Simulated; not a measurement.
**YF3 (Pnma): V_Y, q = −1**

Wanted: the geometry of V_Y at charge −1 in YF3 (Pnma), and the states that it brings. We take a cell of 64 host atoms with 1 Y taken out.

Main program and level: unnamed code; plane-wave PAW DFT, PBEsol and r2SCAN; relaxation and single points of a defect supercell at fixed charge in a uniform background.

**1. The structure**

The cell holds 63 atoms: 15 Y and 48 F. Cell: a = 9.320 Å, b = 9.320 Å, c = 8.738 Å, α = 90.0°, β = 90.0°, γ = 85.6°. It derives from YF3 (space group Pnma). Nearest the centre at fractional (0.560, 0.690, 0.719): F53 at 2.28 Å, F41 at 2.28 Å, F57 at 2.28 Å, F44 at 2.28 Å, F61 at 2.28 Å, F48 at 2.29 Å, F46 at 2.30 Å, F63 at 2.30 Å. The cell carries charge −1.

Coordinates:

```xyz
63
Lattice="6.3310 6.8394 0.0000 -6.3310 6.8394 0.0000 0.0000 0.0000 8.7381" Properties=species:S:1:pos:R:3 pbc="T T T"
Y    -2.3368    5.1295    4.1010
Y     3.9943    5.1295    4.1010
Y    -0.8287    1.7098    1.9165
Y    -0.8287    8.5492    1.9165
Y     0.8287    5.1295    2.4525
Y     0.8287   11.9689    2.4525
Y    -3.9943    8.5492    0.2680
Y     2.3368    8.5492    0.2680
F     1.0450    2.9878    1.6515
F     1.0450    9.8272    1.6515
F     2.1205    3.8515    3.8360
F     2.1205   10.6909    3.8360
F    -2.1205    7.2712    0.5330
F     4.2105    7.2712    0.5330
F    -1.0450    6.4075    2.7175
F     5.2860    6.4075    2.7175
F    -3.0192    8.5492    2.5753
F     3.3118    8.5492    2.5753
F    -0.1463    5.1295    0.3908
F    -0.1463   11.9689    0.3908
F     0.1463    1.7098    3.9782
F     0.1463    8.5492    3.9782
F    -3.3118    5.1295    1.7937
F     3.0192    5.1295    1.7937
F    -5.2860    7.2712    1.6515
F     1.0450    7.2712    1.6515
F    -4.2105    6.4075    3.8360
F     2.1205    6.4075    3.8360
F    -2.1205    2.9878    0.5330
F    -2.1205    9.8272    0.5330
F    -1.0450    3.8515    2.7175
F    -1.0450   10.6909    2.7175
Y    -2.3368    5.1295    8.4700
Y     3.9943    5.1295    8.4700
Y    -0.8287    1.7098    6.2855
Y     0.8287    5.1295    6.8216
Y     0.8287   11.9689    6.8216
Y    -3.9943    8.5492    4.6370
Y     2.3368    8.5492    4.6370
F     1.0450    2.9878    6.0206
F     1.0450    9.8272    6.0206
F     2.1205    3.8515    8.2051
F     2.1205   10.6909    8.2051
F    -2.1205    7.2712    4.9020
F     4.2105    7.2712    4.9020
F    -1.0450    6.4075    7.0865
F     5.2860    6.4075    7.0865
F    -3.0192    8.5492    6.9444
F     3.3118    8.5492    6.9444
F    -0.1463    5.1295    4.7598
F    -0.1463   11.9689    4.7598
F     0.1463    1.7098    8.3472
F     0.1463    8.5492    8.3472
F    -3.3118    5.1295    6.1627
F     3.0192    5.1295    6.1627
F    -5.2860    7.2712    6.0206
F     1.0450    7.2712    6.0206
F    -4.2105    6.4075    8.2051
F     2.1205    6.4075    8.2051
F    -2.1205    2.9878    4.9020
F    -2.1205    9.8272    4.9020
F    -1.0450    3.8515    7.0865
F    -1.0450   10.6909    7.0865
```

Known beforehand: the electronic dielectric constant, (2.82, 2.74, 2.68), and the static one, (10.04, 9.91, 15.72), from a response run on this crystal (DFPT, PBEsol) at that run's own cell.

The cell's shortest repeat is 8.7 Å.

**2. Relaxation, PBEsol**

Random displacements of about 0.05 Å break the site symmetry at the start, so that the relaxation can reach a distorted minimum if there is one. Forces are taken at one point at (¼, ¼, ¼). The cell holds 1 electron more than the neutral one, with a uniform background that keeps it neutral on the whole.

A first try with fixed occupations did not converge (100 cycles in all, 35 s). This run has a Fermi–Dirac width of 0.01 eV.

Input file qm1.relax_smeared/input.yaml:

```yaml
crystal:
  lattice:
    - [6.33103595, 6.83936158, 0.0]
    - [-6.33103595, 6.83936158, 0.0]
    - [0.0, 0.0, 4.36903083]
  atoms:
    - { symbol: "Y", position: [0.19045052, 0.55954948, 0.93865484] }
    - { symbol: "Y", position: [0.69045052, 0.05954948, 0.93865484] }
    - { symbol: "Y", position: [0.05954948, 0.19045052, 0.43865484] }
    - { symbol: "Y", position: [0.55954948, 0.69045052, 0.43865484] }
    - { symbol: "Y", position: [0.44045052, 0.30954948, 0.56134516] }
    - { symbol: "Y", position: [0.94045052, 0.80954948, 0.56134516] }
    - { symbol: "Y", position: [0.30954948, 0.94045052, 0.06134516] }
    - { symbol: "Y", position: [0.80954948, 0.44045052, 0.06134516] }
    - { symbol: F, position: [0.30095837, 0.13589913, 0.3780092] }
    - { symbol: F, position: [0.80095837, 0.63589913, 0.3780092] }
    - { symbol: F, position: [0.44904163, 0.11410087, 0.8780092] }
    - { symbol: F, position: [0.94904163, 0.61410087, 0.8780092] }
    - { symbol: F, position: [0.36410087, 0.69904163, 0.1219908] }
    - { symbol: F, position: [0.86410087, 0.19904163, 0.1219908] }
    - { symbol: F, position: [0.38589913, 0.55095837, 0.6219908] }
    - { symbol: F, position: [0.88589913, 0.05095837, 0.6219908] }
    - { symbol: F, position: [0.38655222, 0.86344778, 0.58945129] }
    - { symbol: F, position: [0.88655222, 0.36344778, 0.58945129] }
    - { symbol: F, position: [0.36344778, 0.38655222, 0.08945129] }
    - { symbol: F, position: [0.86344778, 0.88655222, 0.08945129] }
    - { symbol: F, position: [0.13655222, 0.11344778, 0.91054871] }
    - { symbol: F, position: [0.63655222, 0.61344778, 0.91054871] }
    - { symbol: F, position: [0.11344778, 0.63655222, 0.41054871] }
    - { symbol: F, position: [0.61344778, 0.13655222, 0.41054871] }
    - { symbol: F, position: [0.11410087, 0.94904163, 0.3780092] }
    - { symbol: F, position: [0.61410087, 0.44904163, 0.3780092] }
    - { symbol: F, position: [0.13589913, 0.80095837, 0.8780092] }
    - { symbol: F, position: [0.63589913, 0.30095837, 0.8780092] }
    - { symbol: F, position: [0.05095837, 0.38589913, 0.1219908] }
    - { symbol: F, position: [0.55095837, 0.88589913, 0.1219908] }
    - { symbol: F, position: [0.19904163, 0.36410087, 0.6219908] }
    - { symbol: F, position: [0.69904163, 0.86410087, 0.6219908] }
  supercell: [1, 1, 2]
  defects: [{ vacancy: 35 }]
total_charge: -1
basis:
  ecutwfc: 420
  xc_grid: 2
hamiltonian:
  xc: pbesol
kpoints:
  mp_grid: { grid: [1, 1, 1], shift: [0.25, 0.25, 0.25] }
scf:
  occupations: { method: fermi_dirac, width: 0.01 }
  max_iter: 100
output:
  forces: true
  charged_corrections: { epsilon: [2.82, 2.74, 2.68], static_epsilon: [10.04, 9.91, 15.72] }
relax:
  f_tol: 0.02
  max_steps: 80
  random_displacement: { amplitude: 0.05, seed: 770 }
checkpoint:
  write: "../qm1.relax_smeared.run"
  compress: false
  write_wavefunctions: true
  write_every: 100000
```

Command:

```sh
$ dft run input.yaml --threads 8 --pin off --max-ram 14131MiB --backend cpu --events-out ev --progress --plain --runs-dir out
```

Numbers of over 12 decimals in the logs are rounded to 6 here.

The program printed:

```text
[... repeated set-up lines and file paths are left out, and long positions are rounded to six places ...]
Engine: dft, aarch64-unknown-linux-gnu
Pseudopotentials: kind: paw
Pseudopotential: Y, paw, valence charge 11, recommended cutoff 420 eV (normal), Y.paw
Pseudopotential: F, paw, valence charge 7, recommended cutoff 420 eV (normal), F.paw
Functional definition: PBEsol
  exchange = pbesol_x
  correlation = pbesol_c
Crystal: 63 atoms, lattice volume = 756.720 Å³
Basis set: ecut = 420 eV, 14795 PW (Γ), exchange–correlation on 128×128×120 points (8 copies of the dense FFT grid, shifted against one another)
Bands: 314, of which v1, the nominal top of the filled ones, is band 251 counted from 1 (250 counted from 0)
Symmetry: 1 space group operations
k-points: 1
Non-local potential: Y, projectors of the file, l = 0: 3, l = 1: 2, l = 2: 2, l = 3: 1
Non-local potential: F, projectors of the file, l = 0: 2, l = 1: 2, l = 2: 1
PAW form: soft (Blöchl's): semilocal exchange-correlation on the pseudo side does not see the compensation charge
PAW frozen core: Y, regenerated for the run's functional, and the local potential with it (the file was generated under x = pbe(κ = 0.804, μ = 0.219515), c = pbe(β = 0.066725))
PAW frozen core: F, regenerated for the run's functional, and the local potential with it (the file was generated under x = pbe(κ = 0.804, μ = 0.219515), c = pbe(β = 0.066725))
PAW one-centre angular grid: Y, 590 points (default); XC on 64 Gauss nodes
PAW one-centre angular grid: F, 110 points (default); XC on 64 Gauss nodes
Initial density: superposition of atomic densities (neutral atoms scaled as one to the charged cell's electrons: chi_scale 0, normalization atom), corrected by the library's trained network
Initial wavefunctions: pseudopotential atomic-orbital guess
Functional: x = pbesol(κ = 0.804, μ = 0.123457), c = pbesol(β = 0.046)
SCF iter   1: F=—  HF=-95454.004207 eV  |F-HF|=—  |Δ(HF+E_count)|=         —  Δρ=3.42e-2  dr2=7.69e0  ethr=1.77e-3  ⟨swp⟩=6.0  Hψ=1025  notcnv=0  defer=53
preconditioner: auto → Resta (q_TF=auto, 2.548 Å⁻¹)  ε∞=3.9  [insulator: Δε(μ)=0.116 eV  Ē_g=17.179 eV  σ=0.010 eV  W_gap=0.99  n_scr=218 (ndim 8)  ℏωp=29.3 eV  f_vac=0.046  D(μ)=1.23/eV (n_scr^D=0)  ε∞_Penn≈3.9]
SCF iter   2: F=—  HF=-95454.522253 eV  |F-HF|=—  |Δ(HF+E_count)|=   5.18e-1  Δρ=5.33e-2  dr2=2.09e1  ethr=1.53e-3  ⟨swp⟩=2.0  Hψ=585  notcnv=0  defer=53  recentre
SCF iter   3: F=—  HF=-95453.083965 eV  |F-HF|=—  |Δ(HF+E_count)|=    1.44e0  Δρ=3.88e-2  dr2=1.20e1  ethr=1.53e-3  ⟨swp⟩=2.0  Hψ=399  notcnv=0  defer=52
SCF iter   4: F=—  HF=-95452.911973 eV  |F-HF|=—  |Δ(HF+E_count)|=   1.72e-1  Δρ=2.94e-2  dr2=6.04e0  ethr=1.53e-3  ⟨swp⟩=1.0  Hψ=262  notcnv=0  defer=52
SCF iter   5: F=—  HF=-95452.771808 eV  |F-HF|=—  |Δ(HF+E_count)|=   1.40e-1  Δρ=2.12e-2  dr2=3.57e0  ethr=1.20e-3  ⟨swp⟩=1.0  Hψ=362  notcnv=0  defer=52
SCF iter   6: F=—  HF=-95453.089860 eV  |F-HF|=—  |Δ(HF+E_count)|=   3.18e-1  Δρ=3.36e-2  dr2=8.01e0  ethr=7.11e-4  ⟨swp⟩=2.0  Hψ=276  notcnv=0  defer=52
SCF iter   7: F=—  HF=-95452.680559 eV  |F-HF|=—  |Δ(HF+E_count)|=   4.09e-1  Δρ=1.56e-2  dr2=1.46e0  ethr=7.11e-4  ⟨swp⟩=1.0  Hψ=362  notcnv=0  defer=52
SCF iter   8: F=—  HF=-95452.720427 eV  |F-HF|=—  |Δ(HF+E_count)|=   3.99e-2  Δρ=2.45e-2  dr2=4.27e0  ethr=2.91e-4  ⟨swp⟩=1.0  Hψ=262  notcnv=0  defer=52  recentre
SCF iter   9: F=—  HF=-95452.678032 eV  |F-HF|=—  |Δ(HF+E_count)|=   4.24e-2  Δρ=1.94e-2  dr2=2.96e0  ethr=2.91e-4  ⟨swp⟩=1.0  Hψ=262  notcnv=0  defer=52
SCF iter  10: F=—  HF=-95452.643210 eV  |F-HF|=—  |Δ(HF+E_count)|=   3.48e-2  Δρ=1.47e-2  dr2=1.72e0  ethr=2.91e-4  ⟨swp⟩=1.0  Hψ=262  notcnv=0  defer=52
SCF iter  11: F=—  HF=-95452.632763 eV  |F-HF|=—  |Δ(HF+E_count)|=   1.04e-2  Δρ=1.72e-2  dr2=2.15e0  ethr=2.91e-4  ⟨swp⟩=1.0  Hψ=262  notcnv=0  defer=52
SCF iter  12: F=—  HF=-95452.611557 eV  |F-HF|=—  |Δ(HF+E_count)|=   2.12e-2  Δρ=9.73e-3  dr2=6.51e-1  ethr=2.91e-4  ⟨swp⟩=1.0  Hψ=362  notcnv=0  defer=52
SCF iter  13: F=—  HF=-95452.588354 eV  |F-HF|=—  |Δ(HF+E_count)|=   2.32e-2  Δρ=1.06e-2  dr2=8.05e-1  ethr=1.30e-4  ⟨swp⟩=1.0  Hψ=262  notcnv=0  defer=52
SCF iter  14: F=—  HF=-95452.584065 eV  |F-HF|=—  |Δ(HF+E_count)|=   4.29e-3  Δρ=8.52e-3  dr2=5.98e-1  ethr=1.30e-4  ⟨swp⟩=1.0  Hψ=262  notcnv=0  defer=52
SCF iter  15: F=—  HF=-95452.580651 eV  |F-HF|=—  |Δ(HF+E_count)|=   3.41e-3  Δρ=7.16e-3  dr2=4.66e-1  ethr=1.19e-4  ⟨swp⟩=1.0  Hψ=262  notcnv=0  defer=52
SCF iter  16: F=—  HF=-95452.578751 eV  |F-HF|=—  |Δ(HF+E_count)|=   1.90e-3  Δρ=5.24e-3  dr2=2.33e-1  ethr=9.28e-5  ⟨swp⟩=1.0  Hψ=362  notcnv=0  defer=52
SCF iter  17: F=—  HF=-95452.582231 eV  |F-HF|=—  |Δ(HF+E_count)|=   3.48e-3  Δρ=4.91e-3  dr2=1.90e-1  ethr=4.65e-5  ⟨swp⟩=1.0  Hψ=262  notcnv=0  defer=52
SCF iter  18: F=—  HF=-95452.580413 eV  |F-HF|=—  |Δ(HF+E_count)|=   1.82e-3  Δρ=4.27e-3  dr2=1.34e-1  ethr=3.79e-5  ⟨swp⟩=1.0  Hψ=262  notcnv=0  defer=52
SCF iter  19: F=—  HF=-95452.579874 eV  |F-HF|=—  |Δ(HF+E_count)|=   5.39e-4  Δρ=2.87e-3  dr2=6.87e-2  ethr=2.67e-5  ⟨swp⟩=1.0  Hψ=262  notcnv=0  defer=52
SCF iter  20: F=—  HF=-95452.579543 eV  |F-HF|=—  |Δ(HF+E_count)|=   3.31e-4  Δρ=1.98e-3  dr2=3.25e-2  ethr=1.37e-5  ⟨swp⟩=1.0  Hψ=262  notcnv=0  defer=52
SCF iter  21: F=—  HF=-95452.579744 eV  |F-HF|=—  |Δ(HF+E_count)|=   2.00e-4  Δρ=1.28e-3  dr2=1.44e-2  ethr=6.48e-6  ⟨swp⟩=1.0  Hψ=262  notcnv=0  defer=52
SCF iter  22: F=—  HF=-95452.580510 eV  |F-HF|=—  |Δ(HF+E_count)|=   7.67e-4  Δρ=9.15e-4  dr2=6.68e-3  ethr=2.86e-6  ⟨swp⟩=1.0  Hψ=262  notcnv=0  defer=52
SCF iter  23: F=—  HF=-95452.581699 eV  |F-HF|=—  |Δ(HF+E_count)|=   1.19e-3  Δρ=7.27e-4  dr2=4.68e-3  ethr=1.33e-6  ⟨swp⟩=1.0  Hψ=262  notcnv=0  defer=52
SCF iter  24: F=—  HF=-95452.581554 eV  |F-HF|=—  |Δ(HF+E_count)|=   1.45e-4  Δρ=6.13e-4  dr2=2.98e-3  ethr=9.31e-7  ⟨swp⟩=1.0  Hψ=262  notcnv=0  defer=52
SCF iter  25: F=—  HF=-95452.581616 eV  |F-HF|=—  |Δ(HF+E_count)|=   6.15e-5  Δρ=4.32e-4  dr2=1.35e-3  ethr=5.93e-7  ⟨swp⟩=1.0  Hψ=262  notcnv=0  defer=52
SCF iter  26: F=—  HF=-95452.581605 eV  |F-HF|=—  |Δ(HF+E_count)|=   1.14e-5  Δρ=3.76e-4  dr2=1.13e-3  ethr=2.68e-7  ⟨swp⟩=1.0  Hψ=262  notcnv=0  defer=52
SCF iter  27: F=—  HF=-95452.581602 eV  |F-HF|=—  |Δ(HF+E_count)|=   2.83e-6  Δρ=2.34e-4  dr2=4.64e-4  ethr=2.25e-7  ⟨swp⟩=1.0  Hψ=262  notcnv=0  defer=52
SCF iter  28: F=—  HF=-95452.581583 eV  |F-HF|=—  |Δ(HF+E_count)|=   1.83e-5  Δρ=1.82e-4  dr2=2.30e-4  ethr=9.23e-8  ⟨swp⟩=1.0  Hψ=262  notcnv=0  defer=52
SCF iter  29: F=—  HF=-95452.581583 eV  |F-HF|=—  |Δ(HF+E_count)|=   5.43e-7  Δρ=1.38e-4  dr2=1.51e-4  ethr=4.59e-8  ⟨swp⟩=1.0  Hψ=262  notcnv=0  defer=52
[...]
SCF iter   1: F=—  HF=-95454.145972 eV  |F-HF|=—  |Δ(HF+E_count)|=         —  Δρ=4.35e-3  dr2=1.68e-1  ethr=1.44e-4  ⟨swp⟩=4.0  Hψ=515  notcnv=0  defer=54
SCF iter   2: F=—  HF=-95454.141425 eV  |F-HF|=—  |Δ(HF+E_count)|=   4.55e-3  Δρ=4.06e-3  dr2=5.30e-2  ethr=3.35e-5  ⟨swp⟩=2.0  Hψ=368  notcnv=0  defer=54
SCF iter   3: F=—  HF=-95454.141456 eV  |F-HF|=—  |Δ(HF+E_count)|=   3.08e-5  Δρ=1.34e-3  dr2=5.82e-3  ethr=1.06e-5  ⟨swp⟩=1.0  Hψ=260  notcnv=0  defer=54
SCF iter   4: F=—  HF=-95454.142689 eV  |F-HF|=—  |Δ(HF+E_count)|=   1.23e-3  Δρ=8.84e-4  dr2=7.48e-3  ethr=1.16e-6  ⟨swp⟩=1.0  Hψ=260  notcnv=0  defer=54
SCF iter   5: F=—  HF=-95454.142697 eV  |F-HF|=—  |Δ(HF+E_count)|=   8.63e-6  Δρ=4.51e-4  dr2=2.03e-3  ethr=1.16e-6  ⟨swp⟩=1.0  Hψ=260  notcnv=0  defer=54
SCF iter   6: F=—  HF=-95454.142697 eV  |F-HF|=—  |Δ(HF+E_count)|=   2.24e-7  Δρ=3.36e-4  dr2=1.06e-3  ethr=4.04e-7  ⟨swp⟩=1.0  Hψ=260  notcnv=0  defer=54
SCF iter   7: F=—  HF=-95454.142695 eV  |F-HF|=—  |Δ(HF+E_count)|=   1.67e-6  Δρ=2.93e-4  dr2=8.12e-4  ethr=2.11e-7  ⟨swp⟩=1.0  Hψ=260  notcnv=0  defer=54
SCF iter   8: F=—  HF=-95454.142664 eV  |F-HF|=—  |Δ(HF+E_count)|=   3.16e-5  Δρ=1.74e-4  dr2=2.68e-4  ethr=1.62e-7  ⟨swp⟩=1.0  Hψ=260  notcnv=0  defer=54
SCF iter   9: F=—  HF=-95454.142674 eV  |F-HF|=—  |Δ(HF+E_count)|=   1.04e-5  Δρ=1.12e-4  dr2=1.10e-4  ethr=5.34e-8  ⟨swp⟩=1.0  Hψ=260  notcnv=0  defer=54
SCF iter  10: F=—  HF=-95454.142647 eV  |F-HF|=—  |Δ(HF+E_count)|=   2.73e-5  Δρ=1.02e-4  dr2=7.84e-5  ethr=2.19e-8  ⟨swp⟩=1.0  Hψ=260  notcnv=0  defer=54
SCF iter  11: F=—  HF=-95454.143701 eV  |F-HF|=—  |Δ(HF+E_count)|=   1.05e-3  Δρ=7.70e-5  dr2=5.00e-5  ethr=1.56e-8  ⟨swp⟩=1.0  Hψ=260  notcnv=0  defer=54
SCF iter  12: F=—  HF=-95454.143702 eV  |F-HF|=—  |Δ(HF+E_count)|=   8.20e-7  Δρ=4.26e-5  dr2=1.65e-5  ethr=9.96e-9  ⟨swp⟩=1.0  Hψ=260  notcnv=0  defer=54
SCF iter  13: F=—  HF=-95454.143701 eV  |F-HF|=—  |Δ(HF+E_count)|=   5.16e-7  Δρ=3.33e-5  dr2=1.05e-5  ethr=3.28e-9  ⟨swp⟩=1.0  Hψ=260  notcnv=0  defer=54
SCF iter  14: F=—  HF=-95454.143701 eV  |F-HF|=—  |Δ(HF+E_count)|=   1.21e-7  Δρ=2.84e-5  dr2=7.00e-6  ethr=2.09e-9  ⟨swp⟩=1.0  Hψ=260  notcnv=0  defer=54
SCF iter  15: F=—  HF=-95454.143701 eV  |F-HF|=—  |Δ(HF+E_count)|=   2.50e-7  Δρ=1.81e-5  dr2=2.94e-6  ethr=1.39e-9  ⟨swp⟩=1.0  Hψ=260  notcnv=0  defer=54
SCF iter  16: F=—  HF=-95454.143701 eV  |F-HF|=—  |Δ(HF+E_count)|=   6.58e-8  Δρ=1.31e-5  dr2=1.24e-6  ethr=5.86e-10  ⟨swp⟩=1.0  Hψ=260  notcnv=0  defer=54
SCF iter  17: F=—  HF=-95454.143701 eV  |F-HF|=—  |Δ(HF+E_count)|=   7.04e-8  Δρ=8.82e-6  dr2=6.36e-7  ethr=2.47e-10  ⟨swp⟩=1.0  Hψ=260  notcnv=0  defer=54
SCF iter  18: F=—  HF=-95454.143701 eV  |F-HF|=—  |Δ(HF+E_count)|=   2.05e-9  Δρ=8.10e-6  dr2=5.18e-7  ethr=1.27e-10  ⟨swp⟩=1.0  Hψ=260  notcnv=0  defer=54
SCF iter  19: F=—  HF=-95454.143700 eV  |F-HF|=—  |Δ(HF+E_count)|=   1.75e-8  Δρ=7.03e-6  dr2=3.21e-7  ethr=1.03e-10  ⟨swp⟩=1.0  Hψ=260  notcnv=0  defer=54
SCF iter  20: F=—  HF=-95454.143700 eV  |F-HF|=—  |Δ(HF+E_count)|=   1.27e-8  Δρ=5.60e-6  dr2=1.58e-7  ethr=6.39e-11  ⟨swp⟩=1.0  Hψ=260  notcnv=0  defer=54
SCF iter  21: F=-95454.143700 eV  HF=-95454.143700 eV  |F-HF|=7.58e-8  |Δ(HF+E_count)|=   1.13e-8  Δρ=3.41e-6  dr2=9.37e-8  ethr=1.99e-11  ⟨swp⟩=3.0  Hψ=686  notcnv=0
SCF 6 converged in 21 iterations: F = -95454.143700 eV  dr2 = 9.37e-8
relax step   6: F+E_penalty+E_count = -95454.14370039 eV  Δ(F+E_penalty+E_count) = -1.380e-3 eV  max|allowed force component| = 1.297e-2 eV/Å  Δτ_max = 0.0110 Å  (21 SCF iters, accepted)
NSCF: frozen V_eff on 1 k-points
the band table was solved once a step of the walk had ended and its energy, with any forces and stress, was formed, with the checks that follow a solve (1205 applications of the Hamiltonian). They found nothing against the state; [...]
SCF converged after 21 iterations
Free energy (F): -95454.143700 eV
Harris-Foulkes:  -95454.143700 eV  (|F-HF|=7.58e-8)
Internal energy: -95454.110180 eV  (E = F + TS)
E sigma→0 (E₀):  -95454.126940 eV
Entropy (-TS):   -0.033520 eV (-0.532 meV/atom)
Fermi energy:    4.945931 eV
--- Per-component energies (eV) ---
  E_band       = -2728.585158
  E_kinetic    = 14503.623371
  E_local      = -33765.874654  (includes V_loc(G=0)·N_el)
  E_nonlocal   = 4310.441897
  E_hartree    = 12043.948359
  E_xc         = -6383.397679
  E_vxc        = -7884.823720  (∫ρ·V_xc dr)
  E_paw        = -50898.921841  (= ΣΔE_a)
  E_vpaw       = -3979.952257  (= ΣTr[D̂ρ^β])
  E_aug_tail   = 0.098039  (compensation charges beyond the density's cutoff)
  E_ewald      = -35268.296511
  E_core_change = 4.268838  (= ΣΔE_core)
  E_smearing   = -0.033520  (= −TS)
  E_closure    = -0.000000  (closes the sum)
  E_deformation_potential = -16.242552  (in the stress; not in F)
  Σ components = -95454.143700   (vs F -95454.143700, Δ=0.00e0)
--- Forces (eV/Å), atoms counted from 1 ---
  atom   1  Y     -0.00325020     0.00565165    -0.00060437
  atom   2  Y      0.00127406    -0.00586953     0.00437923
  [... 10 atoms left out ...]
  atom  13  F     -0.00123809     0.00181085    -0.00066978
  [... 8 atoms left out ...]
  atom  22  F      0.00412872    -0.00036145     0.00888615
  [... 18 atoms left out ...]
  atom  41  F     -0.00306975     0.00275786     0.00577763
  [... 2 atoms left out ...]
  atom  44  F     -0.00066673     0.00046545    -0.00583609
  [... 1 atom left out ...]
  atom  46  F      0.00142156    -0.00328518     0.00231152
  [... 1 atom left out ...]
  atom  48  F     -0.00127123     0.00084229     0.00217852
  [... 4 atoms left out ...]
  atom  53  F     -0.00452965    -0.00049695     0.00226967
  [... 3 atoms left out ...]
  atom  57  F     -0.00024105    -0.00442366     0.00298556
  [... 3 atoms left out ...]
  atom  61  F      0.00207850     0.00409947    -0.00330836
  [... 1 atom left out ...]
  atom  63  F      0.00299968     0.00046179     0.00478893
  max |Σ_I F_I| component: 1.46e-4 eV/Å
--- Charged-cell corrections in eV (Makov–Payne, q = -1.000 e, ε = [10.040, 9.910, 15.720]) ---
  F (periodic)     = -95454.143700  (uncorrected; the corrections below are reported, never added to it)
  E_corr1          = +0.187644  (monopole, q²α_M/2ε̄L, of the cell on which ε is isotropic)
  F Makov-Payne    = -95453.956056  (F + E_corr1; no measured alignment; for a localised charge, not one spread in a band: unchecked)
  no potential alignment in this run, which stands beside a crystal: run the host's input off dft write-host-input, and read the two finished runs by dft place-levels (neither reads a slab, a wire or a sheet, whose cell leaves a vacuum)
--- Band table (eV) ---
  k-point 0: bands = ["-33.7232", "-33.6814", "-33.6762", "-33.6020", [... 306 left out ...] "15.0241", "15.0526", "15.0793", "15.1067"]
--- Relaxed structure (6 steps of the walk, 5 accepted, 0 SCFs on fresh bases) ---
  F+E_penalty+E_count = -95454.14370039 eV   max|allowed force component| = 1.297e-2 eV/Å
  atoms:
    - { symbol: Y, position: [0.192146, 0.560949, 0.469904] }
    - { symbol: Y, position: [0.688906, 0.058421, 0.469115] }
    [... 10 atoms left out ...]
    - { symbol: F, position: [0.359758, 0.701988, 0.061296] }
    [... 8 atoms left out ...]
    - { symbol: F, position: [0.650321, 0.599849, 0.427215] }
    [... 18 atoms left out ...]
    - { symbol: F, position: [0.822114, 0.629233, 0.685783] }
    [... 2 atoms left out ...]
    - { symbol: F, position: [0.356951, 0.694786, 0.562452] }
    [... 1 atom left out ...]
    - { symbol: F, position: [0.379296, 0.545554, 0.812639] }
    [... 1 atom left out ...]
    - { symbol: F, position: [0.362924, 0.886975, 0.789890] }
    [... 4 atoms left out ...]
    - { symbol: F, position: [0.640678, 0.610049, 0.977277] }
    [... 3 atoms left out ...]
    - { symbol: F, position: [0.620600, 0.428229, 0.684679] }
    [... 3 atoms left out ...]
    - { symbol: F, position: [0.555376, 0.894302, 0.562216] }
    [... 1 atom left out ...]
    - { symbol: F, position: [0.704146, 0.869541, 0.814763] }
```

The job ended after 81 s (8 threads of Arm Neoverse V1, shared host; peak memory 1.6 GiB; 10 min of CPU time).

[end of part 1 of 2]

[Logs are printed without paths, hosts, clocks, repeated set-up lines and the standing remarks that a program may print on its own settings, such as how far it seeks lower states.]

[Hosts, paths, dates, database ids (printed as entryN), source tags and the programs' standing remarks are cut or masked in the printed files.]

[A defect's name tells the site on which it was built; relaxed atoms can leave that site.]

[For some hosts the program warned that the k-mesh of the response run may be too coarse for force constants and the static dielectric constant; such warnings are not shown here.]
